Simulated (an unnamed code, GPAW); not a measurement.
# Optical response of a layer of CaH2O2 (model structure), part 2 of 2

Wanted: the polarisability per area and the absorbance of a CaH2O2 (model structure) sheet. The structure is a model built here, which may or may not match a known phase. The cell is first relaxed with the unnamed code.

GPAW 26.7.0; DFT, RPBE, plane-wave PAW (GPAW data sets), scalar-relativistic, RPA, optical limit.

So far: Set-up; Relaxation.

## Step 3: Ground state

The self-consistent density comes first; it also tells whether there is a gap, which decides the occupations and the need for a Drude term.

This step: DFT, RPBE, plane-wave PAW (GPAW data sets), scalar-relativistic, ground state (GPAW 26.7.0).

The cell differs from the one that the last finished run ended in (c 32.502 → 19.977 Å).

gs.py reads:

```python
from ase import Atoms
from ase.dft.bandgap import bandgap
from gpaw import GPAW, PW, FermiDirac

atoms = Atoms(['Ca', 'O', 'O', 'H', 'H'],
              cell=[[3.68993104, 0.00130305, 0.00000000],
                    [1.84609400, 3.19492249, 0.00000000],
                    [0.00000000, 0.00000000, 19.97708380]],
              scaled_positions=[[0.33330000, 0.33330000, 0.50000000],
                                [0.00011504, 0.00011504, 0.55717162],
                                [0.66648496, 0.66648496, 0.44282838],
                                [0.00007668, 0.00007668, 0.60558462],
                                [0.66652332, 0.66652332, 0.39441538]],
              pbc=[True, True, False])
atoms.calc = GPAW(mode=PW(450), xc='RPBE', kpts={'size': (7, 7, 1), 'gamma': True},
                  occupations=FermiDirac(0.05), maxiter=150, txt='gs.txt')
print('energy (eV)', atoms.get_potential_energy())
print('Fermi level (eV)', atoms.calc.get_fermi_level())
print('valence electrons', atoms.calc.get_number_of_electrons())
print('gap (eV)', bandgap(atoms.calc, output=None)[0])
print('direct gap (eV)', bandgap(atoms.calc, direct=True, output=None)[0])
atoms.calc.write('gs.gpw')
```

Launch:

```sh
$ OMP_NUM_THREADS=1 python gs.py
```

Numbers of over 12 decimals in the logs are rounded to 6 here.

Log:

```text
__  _  _
 | _ |_)|_||  |
 |__||  | ||/\| - 26.7.0

Versions:
  Python: 3.12.14
  ASE:    3.29.0
  Numpy:  2.5.5
  Scipy:  1.18.1
  Libxc:  7.0.0

Input parameters:
  mode=PW(ecut=450.000000),
  kpts=MonkhorstPack(size=(7, 7, 1), gamma=True),
  maxiter=150,
  occupations=Occupations(name='fermi-dirac', width=0.05, fixmagmom=False),
  xc=XC(name='RPBE')

Diagonalizing LCAO Hamiltonian
Converting LCAO to pw mode

       H
       O
             Ca
                  O
                  H

Atoms  # Å, Bohr magnetons
|   | symbol |        x |        y |         z |    initial magnetic moments |
| 0 |     Ca | 1.845157 | 1.065302 |  9.988542 | ( 0.0000,  0.0000,  0.0000) |
| 1 |      O | 0.000637 | 0.000368 | 11.130664 | ( 0.0000,  0.0000,  0.0000) |
| 2 |      O | 3.689677 | 2.130236 |  8.846420 | ( 0.0000,  0.0000,  0.0000) |
| 3 |      H | 0.000425 | 0.000245 | 12.097815 | ( 0.0000,  0.0000,  0.0000) |
| 4 |      H | 3.689890 | 2.130359 |  7.879269 | ( 0.0000,  0.0000,  0.0000) |

Unit cell  # Å
| periodic |        x |        y |         z |   lengths |    angles |
|      yes | 3.689931 | 0.001303 |  0.000000 |  3.689931 | 90.000000 |
|      yes | 1.846094 | 3.194922 |  0.000000 |  3.689931 | 90.000000 |
|       no | 0.000000 | 0.000000 | 19.977084 | 19.977084 | 59.959533 |

Number of symmetries: 2
Symmetry operations  # r_c * U_cc + t_c -> r_c
|   | kind |            matrix            |
| 0 |  E   |  1, 0, 0,  0, 1, 0,  0, 0, 1 |
| 1 |  σ   |  0, 1, 0,  1, 0, 0,  0, 0, 1 |

BZ-sampling:
  Number of BZ points: 49
  Number of IBZ points: 16

  Monkhorst-Pack size: [7, 7, 1]
  Monkhorst-Pack shift: [0, 0, 0]

K-points  # in reciprocal-cell coordinates
|     |                                coordinates |     weight |
|   0 | (  0.00000000,   0.00000000,   0.00000000) | 0.02040816 |
|   1 | (  0.14285714,  -0.14285714,   0.00000000) | 0.04081633 |
|   2 | (  0.14285714,   0.00000000,   0.00000000) | 0.08163265 |
|   3 | (  0.14285714,   0.14285714,   0.00000000) | 0.04081633 |
|   4 | (  0.28571429,  -0.28571429,   0.00000000) | 0.04081633 |
|   5 | (  0.28571429,  -0.14285714,   0.00000000) | 0.08163265 |
|   6 | (  0.28571429,   0.00000000,   0.00000000) | 0.08163265 |
|   7 | (  0.28571429,   0.14285714,   0.00000000) | 0.08163265 |
|   8 | (  0.28571429,   0.28571429,   0.00000000) | 0.04081633 |
|   9 | (  0.42857143,  -0.42857143,   0.00000000) | 0.04081633 |
| ... |                                            |            |
|  15 | (  0.42857143,   0.42857143,   0.00000000) | 0.04081633 |

Plane wave coefficients: 5135
Cutoff: 450.000000 eV

Spin-components: 1 (collinear spins)
Bands:           15
Projectors:      21
Spin-degeneracy: 2
Datatype:        complex128

Parallelization:
  kpt:    1
  domain: 1
  band:   1

Density:
  Valence electrons: 24.0
  Components: 1
  Grid points: [20 20 98]
  Charge: 0.0  # |e|

Potential:
  Grid points: [20 20 98]

species:
  Ca:
    name:    Calcium
    id:
    Z:       20.0
    valence: 10
    core:    10
    charge:  0.0  # [|e|]
    compensation charges:
      type: gauss
      rc: 0.37  # [Å]
      lmax: 2
    cutoffs:
      filter: 2.10  # [Å]
      core: 1.17  # [Å]
    projectors
    | kind |    occ | energy [eV] | rcut [Å] |
    |   3s |  2.000 |     -47.195 |    1.175 |
    |   4s |  2.000 |      -3.734 |    1.175 |
    |   3p |  6.000 |     -28.058 |    1.154 |
    |    p |        |      -0.847 |    1.154 |
    |    d |        |       0.000 |    0.937 |

    Using partial waves for Ca as LCAO basis

  O:
    name:    Oxygen
    id:
    Z:       8.0
    valence: 6
    core:    2
    charge:  0.0  # [|e|]
    compensation charges:
      type: gauss
      rc: 0.21  # [Å]
      lmax: 2
    cutoffs:
      filter: 1.17  # [Å]
      core: 0.83  # [Å]
    projectors
    | kind |    occ | energy [eV] | rcut [Å] |
    |   2s |  2.000 |     -24.041 |    0.688 |
    |   2p |  4.000 |      -8.984 |    0.598 |
    |    s |        |       3.170 |    0.688 |
    |    p |        |      18.228 |    0.598 |
    |    d |        |       0.000 |    0.619 |

    Using partial waves for O as LCAO basis

  H:
    name:    Hydrogen
    id:
    Z:       1.0
    valence: 1
    core:    0
    charge:  0.0  # [|e|]
    compensation charges:
      type: gauss
      rc: 0.15  # [Å]
      lmax: 2
    cutoffs:
      filter: 0.85  # [Å]
      core: 0.53  # [Å]
    projectors
    | kind |    occ | energy [eV] | rcut [Å] |
    |   1s |  1.000 |      -6.572 |    0.476 |
    |    s |        |      20.639 |    0.476 |
    |    p |        |       0.000 |    0.476 |

    Using partial waves for H as LCAO basis

Reference energy: -22626.709297  # eV

eigensolver:
  PPCG
  Converge bands: occupied
  niter=2

density mixing:
  MSR1-Mixer
  Pratt-step length: 0.05
  Maximum mixing coefficient: 0.75
  Old densities: 10
  SVD Regularization: 0.005
  Good broyden scale: 1.0
  Trust region scale: 1.0
  Backstep threshold: 4.0
  History deletion threshold: 6.0
  Fourier metric: weight=20.0, sigma=0.015

occupation numbers:
  Fermi-Dirac:
    width: 0.0500  # eV

poisson solver:
  ecut: 3600.000000  # eV

xc functional:
  name: RPBE with 2 nearest neighbor stencil

convergence criteria:
- Maximum [total energy] change in last 3 cyles: 0.0005 eV / valence electron
- Maximum integral of absolute [dens]ity change: 0.0001 electrons / valence electron
- Maximum integral of absolute [eigenst]ate change: 4e-08 eV^2 / valence electron
maximum number of iterations: 150

SCF iterations
|iter     |      energy | eigst |  dens |
|iter:   1||  -28.891817 | +0.17 |       |
|iter:   2||  -28.075918 | -1.31 | -0.83 |
|iter:   3||  -25.689922 | -0.44 | -0.88 |
|iter:   4||  -25.690388 | -1.74 | -1.36 |
|iter:   5||  -25.700191c| -2.59 | -1.67 |
|iter:   6||  -25.701904c| -3.79 | -2.51 |
|iter:   7||  -25.702454c| -4.65 | -2.82 |
|iter:   8||  -25.702507c| -5.46 | -3.37 |
|iter:   9||  -25.702510c| -6.54 | -4.17c|
|iter:  10||  -25.702510c| -7.54c| -4.63c|

Converged in 10 steps
Energy contributions relative to reference atoms: (reference = -22626.709297)

Energy contributions:
  Kinetic:          18.624308
  Coulomb:         -17.193436
  Zero:             -0.629537
  External:          0.000000
  Xc:              -26.503846
  Entropy:          -0.000000
  Spinorbit:         0.000000
  ----------------------------
  Free energy:     -25.702510
  Extrapolated:    -25.702510

dipole moment: (-20.254038, -11.693674, 0.000003)  # |e|*Ang

Fermi level: -2.464
Eigenvalues  # (at kpt = [0.000, 0.000, 0.000])
| band index |      eig [eV] | occ [0-2] |
|          0 |       -40.998 |     2.000 |
|        ... |               |           |
|          4 |       -20.701 |     2.000 |
|          5 |       -20.141 |     2.000 |
|          6 |        -8.499 |     2.000 |
|          7 |        -7.495 |     2.000 |
|          8 |        -4.360 |     2.000 |
|          9 |        -4.358 |     2.000 |
|         10 |        -3.511 |     2.000 |
|         11 |        -3.510 |     2.000 |
|         12 |         0.142 |     0.000 |
|         13 |         0.484 |     0.000 |
|         14 |         1.394 |     0.000 |

Gap: 3.651 eV
Transition (v -> c):
  (s=0, k=0, n=11, [0.00, 0.00, 0.00]) -> (s=0, k=0, n=12, [0.00, 0.00, 0.00])
No difference between direct/indirect transitions
vacuum-level: 1.401  # V

--- standard output ---
energy (eV) -25.702510
Fermi level (eV) -2.463698
valence electrons 24.0
gap (eV) 3.651074
direct gap (eV) 3.651074
```

Numbers from this step:

| Item | Value |
| --- | --- |
| energy | -25.70 eV |
| Fermi energy | -2.464 eV |
| gap on the k-mesh | 3.651 eV |
| direct gap on the mesh | 3.651 eV |
| electrons | 24 |

There is a gap, 3.65 eV on this mesh (points off the mesh can give less), so no carriers' term is needed.

## Step 4: Bands for the response

At the fixed density, many empty bands are solved on the mesh of the response, since the spectrum sums over them.

This step: DFT, RPBE, plane-wave PAW (GPAW data sets), scalar-relativistic, bands at fixed density (GPAW 26.7.0).

nscf.py reads:

```python
from ase.dft.bandgap import bandgap
from gpaw import GPAW, FermiDirac

calc = GPAW('gs.gpw').fixed_density(kpts={'size': (18, 18, 1), 'gamma': True}, nbands=42, convergence={'bands': 36},
                                    occupations=FermiDirac(0.001), txt='nscf.txt')
print('gap (eV)', bandgap(calc, output=None)[0])
print('direct gap (eV)', bandgap(calc, direct=True, output=None)[0])
calc.write('full.gpw', mode='all')
```

Launch:

```sh
$ OMP_NUM_THREADS=1 python nscf.py
```

Log:

```text
Diagonalizing LCAO Hamiltonian
Converting LCAO to pw mode
convergence criteria:
- Maximum integral of absolute [eigenst]ate change: 4e-08 eV^2 / valence electron
maximum number of iterations: 150

SCF iterations
|iter     |      energy | eigst |  dens |
|iter:   1||             | +3.28 |       |
|iter:   2||             | +1.86 |       |
|iter:   3||             | +0.75 |       |
|iter:   4||             | -0.38 |       |
|iter:   5||             | -1.28 |       |
|iter:   6||             | -2.08 |       |
|iter:   7||             | -2.88 |       |
|iter:   8||             | -3.52 |       |
|iter:   9||             | -4.21 |       |
|iter:  10||             | -4.78 |       |
|iter:  11||             | -5.35 |       |
|iter:  12||             | -5.86 |       |
|iter:  13||             | -6.40 |       |
|iter:  14||             | -6.96 |       |
|iter:  15||             | -7.46c|       |
SCF steps: 15
  __  _  _
 | _ |_)|_||  |
 |__||  | ||/\| - 26.7.0

Versions:
  Python: 3.12.14
  ASE:    3.29.0
  Numpy:  2.5.5
  Scipy:  1.18.1
  Libxc:  7.0.0

Input parameters:
  mode=PW(ecut=450.000000),
  convergence={'bands': 36},
  gpts=array([20, 20, 98]),
  kpts=MonkhorstPack(size=(18, 18, 1), gamma=True),
  maxiter=150,
  nbands=42,
  occupations=Occupations(name='fermi-dirac', width=0.001, fixmagmom=False),
  parallel={},
  xc=XC(name='RPBE')

--- standard output ---
gap (eV) 3.651074
direct gap (eV) 3.651074
```

## Step 5: Dielectric function, RPA

Transitions between filled and empty bands, summed over the zone, give the optical response, so mesh, band count and broadening shape it.

The induced potential is part of this response.

This step: DFT, RPBE, plane-wave PAW (GPAW data sets), scalar-relativistic, RPA, optical limit (GPAW 26.7.0).

df.py reads:

```python
from gpaw.response.df import DielectricFunction

df = DielectricFunction('full.gpw', frequencies={'type': 'nonlinear', 'domega0': 0.03, 'omega2': 8},
                        ecut=50,
                        eta=0.1,
                        nbands=36,
                        truncation='2D',
                        txt='df.txt')
for direction in ['x', 'y', 'z']:
    df.get_polarizability(xc='RPA', direction=direction, filename=f'df_{direction}.csv')
```

Launch:

```sh
$ OMP_NUM_THREADS=1 python df.py
```

Log:

```text
Using integrator: PointIntegrator
NonLinearFrequencyDescriptor(from 0.000 to 55.235 eV, 478 points)
Nonperiodic BCs:  [False False  True]
Using integrator: PointIntegrator
NonLinearFrequencyDescriptor(from 0.000 to 55.235 eV, 478 points)
Nonperiodic BCs:  [False False  True]

Calculating chi0 body with:
    Ground state adapter containing:
    Number of spins: 1
    Number of kpoints: 324
    Number of irreducible kpoints: 91
    Number of completely occupied states: 12
    Number of partially occupied states: 12

    Linear response parametrization:
    q_c: [0.0, 0.0, 0.0]
    Number of frequency points: 478
    Planewave cutoff: 50.0
    Number of bands: 36
    Number of planewaves: 179
    Broadening (eta): 0.1

Integrating chi0 body.

Symmetries of q_c:
    Direct symmetries (Uq -> q): 2
    Indirect symmetries (TUq -> q): 2
In total 4 allowed symmetries.

91 groups of equivalent kpoints. 71.913580% reduction.

Integral kind: spectral function

Calculating chi0 optical extensions with:
    Ground state adapter containing:
    Number of spins: 1
    Number of kpoints: 324
    Number of irreducible kpoints: 91
    Number of completely occupied states: 12
    Number of partially occupied states: 12

    Linear response parametrization:
    Number of frequency points: 478
    Planewave cutoff: 50.0
    Number of bands: 36
    Number of planewaves: 179
    Broadening (eta): 0.1
Integrating chi0 head and wings.

Symmetries of q_c:
    Direct symmetries (Uq -> q): 2
    Indirect symmetries (TUq -> q): 2
In total 4 allowed symmetries.

91 groups of equivalent kpoints. 71.913580% reduction.

Integral kind: spectral function wings
```

Numbers from this step:

- static polarisability along x: 0.5133 Å

Values under the direct gap are tails of Lorentzian lines. The absorbance of the free sheet, E ∥ x or y by photon energy; read off at these points:

photon energy (eV), absorbance of the free sheet, E ∥ x or y (%) and a bar:
```
      0.5       0.00 
      1.0       0.00 
      1.5       0.00 
      2.0       0.01 
      2.5       0.01 
      3.0       0.03 
      3.5       0.14 #
      4.0       0.64 #####
      4.5       0.62 #####
      5.0       0.79 ######
      5.5       0.78 ######
      6.0       0.80 ######
      6.5       1.34 ###########
      7.0       2.25 ##################
      7.5       3.81 ##############################
```

Values under the direct gap are tails of Lorentzian lines. The Im polarisability per area by photon energy; read off at these points:

```csv
photon energy (eV),E ∥ x or y (Å),E ∥ z (Å)
0.000,0,0
0.250,4.3e-4,6.1e-5
0.500,8.8e-4,1.2e-4
0.750,0.00134,1.9e-4
1.000,0.00184,2.5e-4
1.250,0.00240,3.2e-4
1.500,0.00303,3.9e-4
1.750,0.00377,4.6e-4
2.000,0.00468,5.5e-4
2.250,0.00585,6.4e-4
2.500,0.00747,7.4e-4
2.750,0.00989,8.6e-4
3.000,0.0141,0.00101
3.250,0.0235,0.00120
3.500,0.0611,0.00148
3.750,0.252,0.00200
3.893,0.264,0.00267
4.000,0.252,0.00388
4.250,0.207,0.00943
4.500,0.219,0.0131
4.750,0.184,0.0180
5.000,0.250,0.0265
5.250,0.272,0.0211
5.500,0.225,0.0285
5.750,0.240,0.0221
6.000,0.210,0.0311
6.250,0.274,0.0257
6.500,0.328,0.0331
6.750,0.412,0.0262
7.000,0.518,0.0311
7.250,0.775,0.0349
7.500,0.830,0.0393
7.750,0.860,0.0622
```

Table of Re polarisability per area by photon energy:

```
photon energy (eV)  E ∥ x or y (Å)  E ∥ z (Å)
               0.0           0.513      0.228
               0.5           0.515      0.228
               1.0           0.522      0.229
               1.5           0.534      0.231
               2.0           0.553      0.233
               2.5           0.583      0.236
               3.0           0.633      0.241
               3.5           0.758      0.247
               4.0           0.642      0.257
               4.5           0.590      0.266
               5.0           0.625      0.266
               5.5           0.606      0.266
               6.0           0.685      0.270
               6.5           0.816      0.281
               7.0           0.967      0.294
               7.5           0.684      0.317
```

The most distinct maxima of the Im polarisability per area (E ∥ x or y) lie at 3.89 and 5.27 eV, the highest at 5.27 eV. 

## Step 6: Results

* static polarisability along x: 0.513 Å

**Reading.** At this level (RPBE, RPA) the CaH2O2 sheet has a static in-plane polarisability of 0.51 Å and absorbs 0.0 % of green light at normal incidence. On the mesh the gap is 3.65 eV and the least direct gap 3.65 eV. Excitons and phonon-assisted transitions are missing; RPBE gaps are as a rule too small, which pulls the onset down and the polarisability up. The sum runs over mesh points, so small or evenly spaced maxima can still be ripples of the mesh. The curves end at 8 eV, about where the summed bands run out. GPAW gives the polarisability directly, with the Coulomb interaction cut off across the sheet. In this version of GPAW the matrix elements of the optical limit are incomplete, which can lower ε − 1 by up to a tenth where first-row anions or d states rule, and shift it by more in d metals.

[Machine, clock and banner lines and Python warnings are left out of the logs.]

[Logs are printed without paths, hosts, clocks, repeated set-up lines and the standing remarks that a program may print on its own settings, such as how far it seeks lower states.]

[Hosts, paths, dates, database ids (printed as entryN), source tags and the programs' standing remarks are cut or masked in the printed files.]
